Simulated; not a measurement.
**Al2O3 (R-3c): V_O, q = 0**

One charge state (0) of a vacancy in Al2O3 (R-3c), run in a cell of 90 host atoms with 1 O taken out.

Method: plane-wave PAW DFT, PBEsol; relaxation and single points of a defect supercell.

## Step 1: Set-up

The cell holds 89 atoms: 36 Al and 53 O. Its edges and angles: a = 8.268 Å, b = 8.268 Å, c = 13.013 Å, α = 90.0°, β = 90.0°, γ = 120.0°. It derives from Al2O3 (space group R-3c). Nearest the centre at fractional (0.537, 0.435, 0.417): Al27 at 1.86 Å, Al35 at 1.86 Å, Al14 at 1.97 Å, Al5 at 1.97 Å, O63 at 2.53 Å, O38 at 2.53 Å, O50 at 2.62 Å, O49 at 2.62 Å.

Screening for the image-charge correction: ε∞ = (3.29, 3.29, 3.26), ε0 = (9.66, 9.66, 11.75), from a response run on this crystal (DFPT, PBEsol) at that run's own cell.

The cell's shortest repeat is 8.3 Å.

## Step 2: Relaxation, PBEsol

Each atom starts 0.05 Å or so off its site in a random direction: a symmetric start keeps its symmetry, and would miss off-centre moves and Jahn–Teller distortions. Forces are taken at one point at (¼, ¼, ¼).

Contents of q0.relax/input.yaml:

```yaml
crystal:
  lattice:
    - [7.15995799, 4.13380367, 0.0]
    - [-7.15995799, 4.13380367, 0.0]
    - [0.0, 0.0, 13.01286761]
  atoms:
    - { symbol: Al, position: [0.0, 0.0, 0.6479532] }
    - { symbol: Al, position: [0.0, 0.33333333, 0.98128653] }
    - { symbol: Al, position: [0.0, 0.66666667, 0.31461986] }
    - { symbol: Al, position: [0.33333333, 0.0, 0.98128653] }
    - { symbol: Al, position: [0.33333333, 0.33333333, 0.31461986] }
    - { symbol: Al, position: [0.33333333, 0.66666667, 0.6479532] }
    - { symbol: Al, position: [0.66666667, 0.0, 0.31461986] }
    - { symbol: Al, position: [0.66666667, 0.33333333, 0.6479532] }
    - { symbol: Al, position: [0.66666667, 0.66666667, 0.98128653] }
    - { symbol: Al, position: [0.0, 0.0, 0.8520468] }
    - { symbol: Al, position: [0.0, 0.33333333, 0.18538014] }
    - { symbol: Al, position: [0.0, 0.66666667, 0.51871347] }
    - { symbol: Al, position: [0.33333333, 0.0, 0.18538014] }
    - { symbol: Al, position: [0.33333333, 0.33333333, 0.51871347] }
    - { symbol: Al, position: [0.33333333, 0.66666667, 0.8520468] }
    - { symbol: Al, position: [0.66666667, 0.0, 0.51871347] }
    - { symbol: Al, position: [0.66666667, 0.33333333, 0.8520468] }
    - { symbol: Al, position: [0.66666667, 0.66666667, 0.18538014] }
    - { symbol: Al, position: [0.0, 0.0, 0.1479532] }
    - { symbol: Al, position: [0.0, 0.33333333, 0.48128653] }
    - { symbol: Al, position: [0.0, 0.66666667, 0.81461986] }
    - { symbol: Al, position: [0.33333333, 0.0, 0.48128653] }
    - { symbol: Al, position: [0.33333333, 0.33333333, 0.81461986] }
    - { symbol: Al, position: [0.33333333, 0.66666667, 0.1479532] }
    - { symbol: Al, position: [0.66666667, 0.0, 0.81461986] }
    - { symbol: Al, position: [0.66666667, 0.33333333, 0.1479532] }
    - { symbol: Al, position: [0.66666667, 0.66666667, 0.48128653] }
    - { symbol: Al, position: [0.0, 0.0, 0.3520468] }
    - { symbol: Al, position: [0.0, 0.33333333, 0.68538014] }
    - { symbol: Al, position: [0.0, 0.66666667, 0.01871347] }
    - { symbol: Al, position: [0.33333333, 0.0, 0.68538014] }
    - { symbol: Al, position: [0.33333333, 0.33333333, 0.01871347] }
    - { symbol: Al, position: [0.33333333, 0.66666667, 0.3520468] }
    - { symbol: Al, position: [0.66666667, 0.0, 0.01871347] }
    - { symbol: Al, position: [0.66666667, 0.33333333, 0.3520468] }
    - { symbol: Al, position: [0.66666667, 0.66666667, 0.68538014] }
    - { symbol: O, position: [0.23138944, 0.1019439, 0.08333333] }
    - { symbol: O, position: [0.23138944, 0.43527723, 0.41666667] }
    - { symbol: O, position: [0.23138944, 0.76861056, 0.75] }
    - { symbol: O, position: [0.56472277, 0.1019439, 0.41666667] }
    - { symbol: O, position: [0.56472277, 0.43527723, 0.75] }
    - { symbol: O, position: [0.56472277, 0.76861056, 0.08333333] }
    - { symbol: O, position: [0.8980561, 0.1019439, 0.75] }
    - { symbol: O, position: [0.8980561, 0.43527723, 0.08333333] }
    - { symbol: O, position: [0.8980561, 0.76861056, 0.41666667] }
    - { symbol: O, position: [0.12944554, 0.23138944, 0.91666667] }
    - { symbol: O, position: [0.12944554, 0.56472277, 0.25] }
    - { symbol: O, position: [0.12944554, 0.8980561, 0.58333333] }
    - { symbol: O, position: [0.46277887, 0.23138944, 0.25] }
    - { symbol: O, position: [0.46277887, 0.56472277, 0.58333333] }
    - { symbol: O, position: [0.46277887, 0.8980561, 0.91666667] }
    - { symbol: O, position: [0.7961122, 0.23138944, 0.58333333] }
    - { symbol: O, position: [0.7961122, 0.56472277, 0.91666667] }
    - { symbol: O, position: [0.7961122, 0.8980561, 0.25] }
    - { symbol: O, position: [0.2038878, 0.1019439, 0.75] }
    - { symbol: O, position: [0.2038878, 0.43527723, 0.08333333] }
    - { symbol: O, position: [0.2038878, 0.76861056, 0.41666667] }
    - { symbol: O, position: [0.53722113, 0.1019439, 0.08333333] }
    - { symbol: O, position: [0.53722113, 0.76861056, 0.75] }
    - { symbol: O, position: [0.87055446, 0.1019439, 0.41666667] }
    - { symbol: O, position: [0.87055446, 0.43527723, 0.75] }
    - { symbol: O, position: [0.87055446, 0.76861056, 0.08333333] }
    - { symbol: O, position: [0.23138944, 0.12944554, 0.41666667] }
    - { symbol: O, position: [0.23138944, 0.46277887, 0.75] }
    - { symbol: O, position: [0.23138944, 0.7961122, 0.08333333] }
    - { symbol: O, position: [0.56472277, 0.12944554, 0.75] }
    - { symbol: O, position: [0.56472277, 0.46277887, 0.08333333] }
    - { symbol: O, position: [0.56472277, 0.7961122, 0.41666667] }
    - { symbol: O, position: [0.8980561, 0.12944554, 0.08333333] }
    - { symbol: O, position: [0.8980561, 0.46277887, 0.41666667] }
    - { symbol: O, position: [0.8980561, 0.7961122, 0.75] }
    - { symbol: O, position: [0.1019439, 0.2038878, 0.25] }
    - { symbol: O, position: [0.1019439, 0.53722113, 0.58333333] }
    - { symbol: O, position: [0.1019439, 0.87055446, 0.91666667] }
    - { symbol: O, position: [0.43527723, 0.2038878, 0.58333333] }
    - { symbol: O, position: [0.43527723, 0.53722113, 0.91666667] }
    - { symbol: O, position: [0.43527723, 0.87055446, 0.25] }
    - { symbol: O, position: [0.76861056, 0.2038878, 0.91666667] }
    - { symbol: O, position: [0.76861056, 0.53722113, 0.25] }
    - { symbol: O, position: [0.76861056, 0.87055446, 0.58333333] }
    - { symbol: O, position: [0.1019439, 0.23138944, 0.58333333] }
    - { symbol: O, position: [0.1019439, 0.56472277, 0.91666667] }
    - { symbol: O, position: [0.1019439, 0.8980561, 0.25] }
    - { symbol: O, position: [0.43527723, 0.23138944, 0.91666667] }
    - { symbol: O, position: [0.43527723, 0.56472277, 0.25] }
    - { symbol: O, position: [0.43527723, 0.8980561, 0.58333333] }
    - { symbol: O, position: [0.76861056, 0.23138944, 0.25] }
    - { symbol: O, position: [0.76861056, 0.56472277, 0.58333333] }
    - { symbol: O, position: [0.76861056, 0.8980561, 0.91666667] }
  host:
    repeats: [1, 1, 1]
    atoms:
      - { symbol: Al, position: [0.0, 0.0, 0.6479532] }
      - { symbol: Al, position: [0.0, 0.33333333, 0.98128653] }
      # ... 88 more atoms of the perfect host
basis:
  ecutwfc: 420
  xc_grid: 2
hamiltonian:
  xc: pbesol
  pseudopotentials: { kind: paw, paw: { folder: soft_1 }, xc_functional: pbe }
kpoints:
  mp_grid: { grid: [1, 1, 1], shift: [0.25, 0.25, 0.25] }
scf:
  occupations: { method: fixed }
  max_iter: 80
output:
  forces: true
  charged_corrections:
    epsilon: [3.29, 3.29, 3.26]
    static_epsilon: [9.66, 9.66, 11.75]
    defect_position: [0.537221, 0.435277, 0.416667]
relax:
  f_tol: 0.02
  max_steps: 80
  random_displacement: { amplitude: 0.05, seed: 6621 }
checkpoint:
  write: "../q0.relax.run"
  compress: false
  write_wavefunctions: true
  write_every: 100000
```

Launch:

```
> dft run input.yaml --threads 4 --pin off --max-ram 7536MiB --backend cpu --events-out ev --progress --plain --runs-dir out
```

Numbers of over 12 decimals in the logs are rounded to 6 here.

The log of the run:

```text
[... repeated set-up lines and file paths are left out, and long positions are rounded to six places ...]
Engine: dft, aarch64-unknown-linux-gnu
Pseudopotentials: kind: paw
Pseudopotential: Al, paw, valence charge 3, recommended cutoff 420 eV (normal), soft_1/Al.paw
Pseudopotential: O, paw, valence charge 6, recommended cutoff 420 eV (normal), soft_1/O.paw
Functional definition: PBEsol
  exchange = pbesol_x
  correlation = pbesol_c
Crystal: 89 atoms, lattice volume = 770.306 Å³
Basis set: ecut = 420 eV, 15025 PW (Γ), exchange–correlation on 120×120×180 points (8 copies of the dense FFT grid, shifted against one another)
Bands: 302, of which v1, the nominal top of the filled ones, is band 213 counted from 1 (212 counted from 0)
Symmetry: 1 space group operations
k-points: 1
Non-local potential: Al, projectors of the file, l = 0: 2, l = 1: 2, l = 2: 1
Non-local potential: O, projectors of the file, l = 0: 2, l = 1: 2, l = 2: 1
PAW form: soft (Blöchl's): semilocal exchange-correlation on the pseudo side does not see the compensation charge
PAW frozen core: Al, regenerated for the run's functional, and the local potential with it (the file was generated under x = pbe(κ = 0.804, μ = 0.219515), c = pbe(β = 0.066725))
PAW frozen core: O, regenerated for the run's functional, and the local potential with it (the file was generated under x = pbe(κ = 0.804, μ = 0.219515), c = pbe(β = 0.066725))
PAW one-centre angular grid: Al, 110 points (default); XC on 64 Gauss nodes
PAW one-centre angular grid: O, 110 points (default); XC on 64 Gauss nodes
Initial density: superposition of atomic densities (chi_scale 0.1, normalization cell, long waves kept (reshape's long-wave potential 0.28 eV rms))
Initial wavefunctions: pseudopotential atomic-orbital guess
Functional: x = pbesol(κ = 0.804, μ = 0.123457), c = pbesol(β = 0.046)
SCF iter   1: F=—  HF=-48771.796466 eV  |F-HF|=—  |Δ(HF+E_count)|=         —  Δρ=1.16e-1  dr2=9.89e1  ethr=3.10e-3  ⟨swp⟩=5.0  Hψ=905  notcnv=0  defer=87
preconditioner: auto → Resta (q_TF=auto, 2.472 Å⁻¹)  ε∞=3.3  [insulator: Δε(μ)=4.302 eV  Ē_g=18.219 eV  n_scr=196 (ndim 8)  ℏωp=27.6 eV  f_vac=0.000  ε∞_Penn≈3.3]
SCF iter   2: F=—  HF=-48745.477324 eV  |F-HF|=—  |Δ(HF+E_count)|=    2.63e1  Δρ=4.12e-2  dr2=6.68e0  ethr=3.10e-3  ⟨swp⟩=3.0  Hψ=529  notcnv=0  defer=87
SCF iter   3: F=—  HF=-48744.015481 eV  |F-HF|=—  |Δ(HF+E_count)|=    1.46e0  Δρ=2.03e-2  dr2=1.89e0  ethr=1.57e-3  ⟨swp⟩=2.0  Hψ=312  notcnv=0  defer=87
SCF iter   4: F=—  HF=-48743.671488 eV  |F-HF|=—  |Δ(HF+E_count)|=   3.44e-1  Δρ=1.69e-3  dr2=1.35e-2  ethr=4.43e-4  ⟨swp⟩=4.0  Hψ=432  notcnv=0  defer=87
SCF iter   5: F=—  HF=-48743.677177 eV  |F-HF|=—  |Δ(HF+E_count)|=   5.69e-3  Δρ=1.09e-3  dr2=6.41e-3  ethr=3.16e-6  ⟨swp⟩=2.0  Hψ=513  notcnv=0  defer=87
SCF iter   6: F=—  HF=-48743.677551 eV  |F-HF|=—  |Δ(HF+E_count)|=   3.74e-4  Δρ=1.63e-4  dr2=1.93e-4  ethr=1.50e-6  ⟨swp⟩=2.0  Hψ=420  notcnv=0  defer=87
SCF iter   7: F=—  HF=-48743.677634 eV  |F-HF|=—  |Δ(HF+E_count)|=   8.36e-5  Δρ=6.95e-5  dr2=3.07e-5  ethr=4.53e-8  ⟨swp⟩=2.0  Hψ=424  notcnv=0  defer=87
SCF iter   8: F=-48743.677633 eV  HF=-48743.677637 eV  |F-HF|=4.18e-6  |Δ(HF+E_count)|=   2.93e-6  Δρ=3.50e-5  dr2=6.92e-6  ethr=2.35e-9  ⟨swp⟩=4.0  Hψ=857  notcnv=0
SCF 1 converged in 8 iterations: F = -48743.677633 eV  dr2 = 6.92e-6
  greatest PAW one-centre occupation: 0.859 electrons in one spin orbital (limit 2), on the O atom at site 49 (counted from 0), in its partial waves of l = 0
relax step   1: F+E_penalty+E_count = -48743.67763321 eV  Δ(F+E_penalty+E_count) = +0.000e0 eV  max|allowed force component| = 1.807e0 eV/Å  Δτ_max = 0.0000 Å  (8 SCF iters, dr2 threshold 1.00e-5 eV, accepted)
[... the SCF cycles and remarks between the steps are left out from here to the last step ...]
relax step   2: F+E_penalty+E_count = -48745.00391175 eV  Δ(F+E_penalty+E_count) = -1.326e0 eV  max|allowed force component| = 9.897e-1 eV/Å  Δτ_max = 0.0497 Å  (5 SCF iters, dr2 threshold 1.00e-4 eV, accepted)
relax step   3: F+E_penalty+E_count = -48745.77729924 eV  Δ(F+E_penalty+E_count) = -7.734e-1 eV  max|allowed force component| = 1.332e-1 eV/Å  Δτ_max = 0.0557 Å  (5 SCF iters, dr2 threshold 6.12e-5 eV, accepted)
relax step   4: F+E_penalty+E_count = -48745.78436963 eV  Δ(F+E_penalty+E_count) = -7.070e-3 eV  max|allowed force component| = 8.741e-2 eV/Å  Δτ_max = 0.0314 Å  (5 SCF iters, dr2 threshold 1.11e-6 eV, accepted)
relax step   5: F+E_penalty+E_count = -48745.78567430 eV  Δ(F+E_penalty+E_count) = -1.305e-3 eV  max|allowed force component| = 3.224e-2 eV/Å  Δτ_max = 0.0067 Å  (5 SCF iters, dr2 threshold 4.78e-7 eV, accepted)
relax step   6: F+E_penalty+E_count = -48745.78532130 eV  Δ(F+E_penalty+E_count) = +3.530e-4 eV  max|allowed force component| = 3.052e-2 eV/Å  Δτ_max = 0.0035 Å  (5 SCF iters, rejected (line search))
SCF iter   1: F=—  HF=-48745.784185 eV  |F-HF|=—  |Δ(HF+E_count)|=         —  Δρ=2.02e-4  dr2=3.36e-4  ethr=7.84e-7  ⟨swp⟩=4.0  Hψ=527  notcnv=0  defer=87
SCF iter   2: F=—  HF=-48745.784086 eV  |F-HF|=—  |Δ(HF+E_count)|=   9.83e-5  Δρ=9.88e-5  dr2=8.34e-5  ethr=7.88e-8  ⟨swp⟩=2.0  Hψ=470  notcnv=0  defer=85
SCF iter   3: F=—  HF=-48745.785965 eV  |F-HF|=—  |Δ(HF+E_count)|=   1.88e-3  Δρ=2.46e-5  dr2=3.08e-6  ethr=1.96e-8  ⟨swp⟩=2.0  Hψ=377  notcnv=0  defer=85
SCF iter   4: F=—  HF=-48745.785964 eV  |F-HF|=—  |Δ(HF+E_count)|=   6.51e-7  Δρ=7.94e-6  dr2=3.07e-7  ethr=7.22e-10  ⟨swp⟩=2.0  Hψ=420  notcnv=0  defer=85
SCF iter   5: F=-48745.785964 eV  HF=-48745.785964 eV  |F-HF|=4.45e-9  |Δ(HF+E_count)|=   4.87e-8  Δρ=1.63e-6  dr2=1.51e-8  ethr=2.35e-11  ⟨swp⟩=4.0  Hψ=748  notcnv=0
SCF 7 converged in 5 iterations: F = -48745.785964 eV  dr2 = 1.51e-8
relax step   7: F+E_penalty+E_count = -48745.78596418 eV  Δ(F+E_penalty+E_count) = -2.899e-4 eV  max|allowed force component| = 3.042e-3 eV/Å  Δτ_max = 0.0017 Å  (5 SCF iters, accepted)
NSCF: frozen V_eff on 1 k-points
the band table was solved once a step of the walk had ended and its energy, with any forces and stress, was formed, with the checks that follow a solve (1569 applications of the Hamiltonian). They found nothing against the state; [...]
SCF converged after 5 iterations
Free energy (F): -48745.785964 eV
Harris-Foulkes:  -48745.785964 eV  (|F-HF|=4.45e-9)
Internal energy: -48745.785964 eV  (E = F + TS)
E sigma→0 (E₀):  -48745.785964 eV
Fermi energy:    9.854457 eV
--- Per-component energies (eV) ---
  E_band       = 464.842053
  E_kinetic    = 10045.394677
  E_local      = -17708.148656  (includes V_loc(G=0)·N_el)
  E_nonlocal   = 3126.204748
  E_hartree    = 6727.175204
  E_xc         = -5190.887260
  E_vxc        = -5996.054892  (∫ρ·V_xc dr)
  E_paw        = -24791.227756  (= ΣΔE_a)
  E_vpaw       = -2456.947667  (= ΣTr[D̂ρ^β])
  E_aug_tail   = 0.041961  (compensation charges beyond the density's cutoff)
  E_ewald      = -20956.898149
  E_core_change = 2.559266  (= ΣΔE_core)
  E_smearing   = -0.000000  (= −TS)
  E_closure    = -0.000000  (closes the sum)
  Σ components = -48745.785964   (vs F -48745.785964, Δ=0.00e0)
--- Forces (eV/Å), atoms counted from 1 ---
  atom   1  Al     0.00062090     0.00161844     0.00124626
  atom   2  Al     0.00094272     0.00121649    -0.00068435
  [... 2 atoms left out ...]
  atom   5  Al     0.00079996     0.00168551    -0.00110748
  [... 8 atoms left out ...]
  atom  14  Al     0.00008685    -0.00150789    -0.00009841
  [... 12 atoms left out ...]
  atom  27  Al    -0.00158413     0.00043742     0.00179610
  [... 7 atoms left out ...]
  atom  35  Al    -0.00075541    -0.00173669    -0.00127963
  [... 2 atoms left out ...]
  atom  38  O      0.00177101    -0.00082493     0.00154907
  [... 10 atoms left out ...]
  atom  49  O     -0.00230059     0.00119608     0.00145806
  atom  50  O      0.00057442     0.00020646    -0.00078660
  [... 12 atoms left out ...]
  atom  63  O      0.00004067     0.00089972     0.00223333
  [... 11 atoms left out ...]
  atom  75  O     -0.00168138     0.00065746    -0.00154634
  [... 12 atoms left out ...]
  atom  88  O     -0.00100791     0.00104147    -0.00145295
  [... 1 atom left out ...]
  max |Σ_I F_I| component: 6.83e-6 eV/Å
--- Band table (eV) ---
  k-point 0: bands = ["-11.3912", "-11.1688", "-11.0570", "-11.0146", [... 294 left out ...] "20.5001", "20.5578", "20.5825", "20.6173"]
--- Relaxed structure (7 steps of the walk, 6 accepted, 0 SCFs on fresh bases) ---
  F+E_penalty+E_count = -48745.78596418 eV   max|allowed force component| = 3.042e-3 eV/Å
  atoms:
    - { symbol: Al, position: [-0.000516, -0.001113, 0.647464] }
    - { symbol: Al, position: [0.000433, 0.333570, 0.981039] }
    [... 2 atoms left out ...]
    - { symbol: Al, position: [0.331745, 0.332800, 0.313827] }
    [... 8 atoms left out ...]
    - { symbol: Al, position: [0.332019, 0.332496, 0.518949] }
    [... 12 atoms left out ...]
    - { symbol: Al, position: [0.661446, 0.654078, 0.476379] }
    [... 7 atoms left out ...]
    - { symbol: Al, position: [0.661406, 0.339908, 0.356055] }
    [... 2 atoms left out ...]
    - { symbol: O, position: [0.233891, 0.435951, 0.416317] }
    [... 10 atoms left out ...]
    - { symbol: O, position: [0.462346, 0.232783, 0.250070] }
    - { symbol: O, position: [0.462358, 0.563140, 0.582951] }
    [... 12 atoms left out ...]
    - { symbol: O, position: [0.233647, 0.131797, 0.416438] }
    [... 11 atoms left out ...]
    - { symbol: O, position: [0.436447, 0.204812, 0.582148] }
    [... 12 atoms left out ...]
    - { symbol: O, position: [0.769378, 0.563044, 0.582562] }
    [... 1 atom left out ...]
```

Run time: 68 s. Hardware: 4 threads of Arm Neoverse V1, shared host; peak memory 1.5 GiB; 4.2 min of CPU time.

The steps of the relaxation:

```
step  energy less that of the first step (eV)  largest force component (eV/Å)
   1                                   0.0000                          1.8074
   2                                  -1.3263                          0.9897
   3                                  -2.0997                          0.1332
   4                                  -2.1067                          0.0874
   5                                  -2.1080                          0.0322
   6                                  -2.1077                          0.0305
   7                                  -2.1083                          0.0030
```

Relaxation step 6 was tried and not accepted.

The atoms that moved most (Å, from the sites as typed, ahead of the random displacement, the mean shift of all atoms taken out):

```
atom      dx      dy      dz  length
Al27   0.051  -0.076  -0.060   0.110
Al35  -0.086   0.003   0.056   0.103
Al16   0.028  -0.009   0.002   0.029
 Al7  -0.018   0.018  -0.002   0.026
Al36   0.003   0.003  -0.019   0.019
 O80   0.016  -0.010  -0.003   0.019
Al26   0.000   0.005   0.018   0.018
 O88   0.016  -0.006  -0.006   0.018
```

The largest force component ends at 0.0030 eV/Å, within the tolerance of 0.02 eV/Å. The energy fell by 2.11 eV, counted from the randomly displaced start.

The atoms nearest to the centre after the run:

```
atom  distance (Å)
Al27         1.753
Al35         1.763
Al14         1.982
 Al5         1.989
 O63         2.509
 O38         2.511
 O50         2.615
 O49         2.617
```

(Continued in part 2 of 2.)

[Logs are printed without paths, hosts, clocks, repeated set-up lines and the standing remarks that a program may print on its own settings, such as how far it seeks lower states.]

[Hosts, paths, dates, database ids (printed as entryN), source tags and the programs' standing remarks are cut or masked in the printed files.]

[A defect's name tells the site on which it was built; relaxed atoms can leave that site.]

[For some hosts the program warned that the k-mesh of the response run may be too coarse for force constants and the static dielectric constant; such warnings are not shown here.]
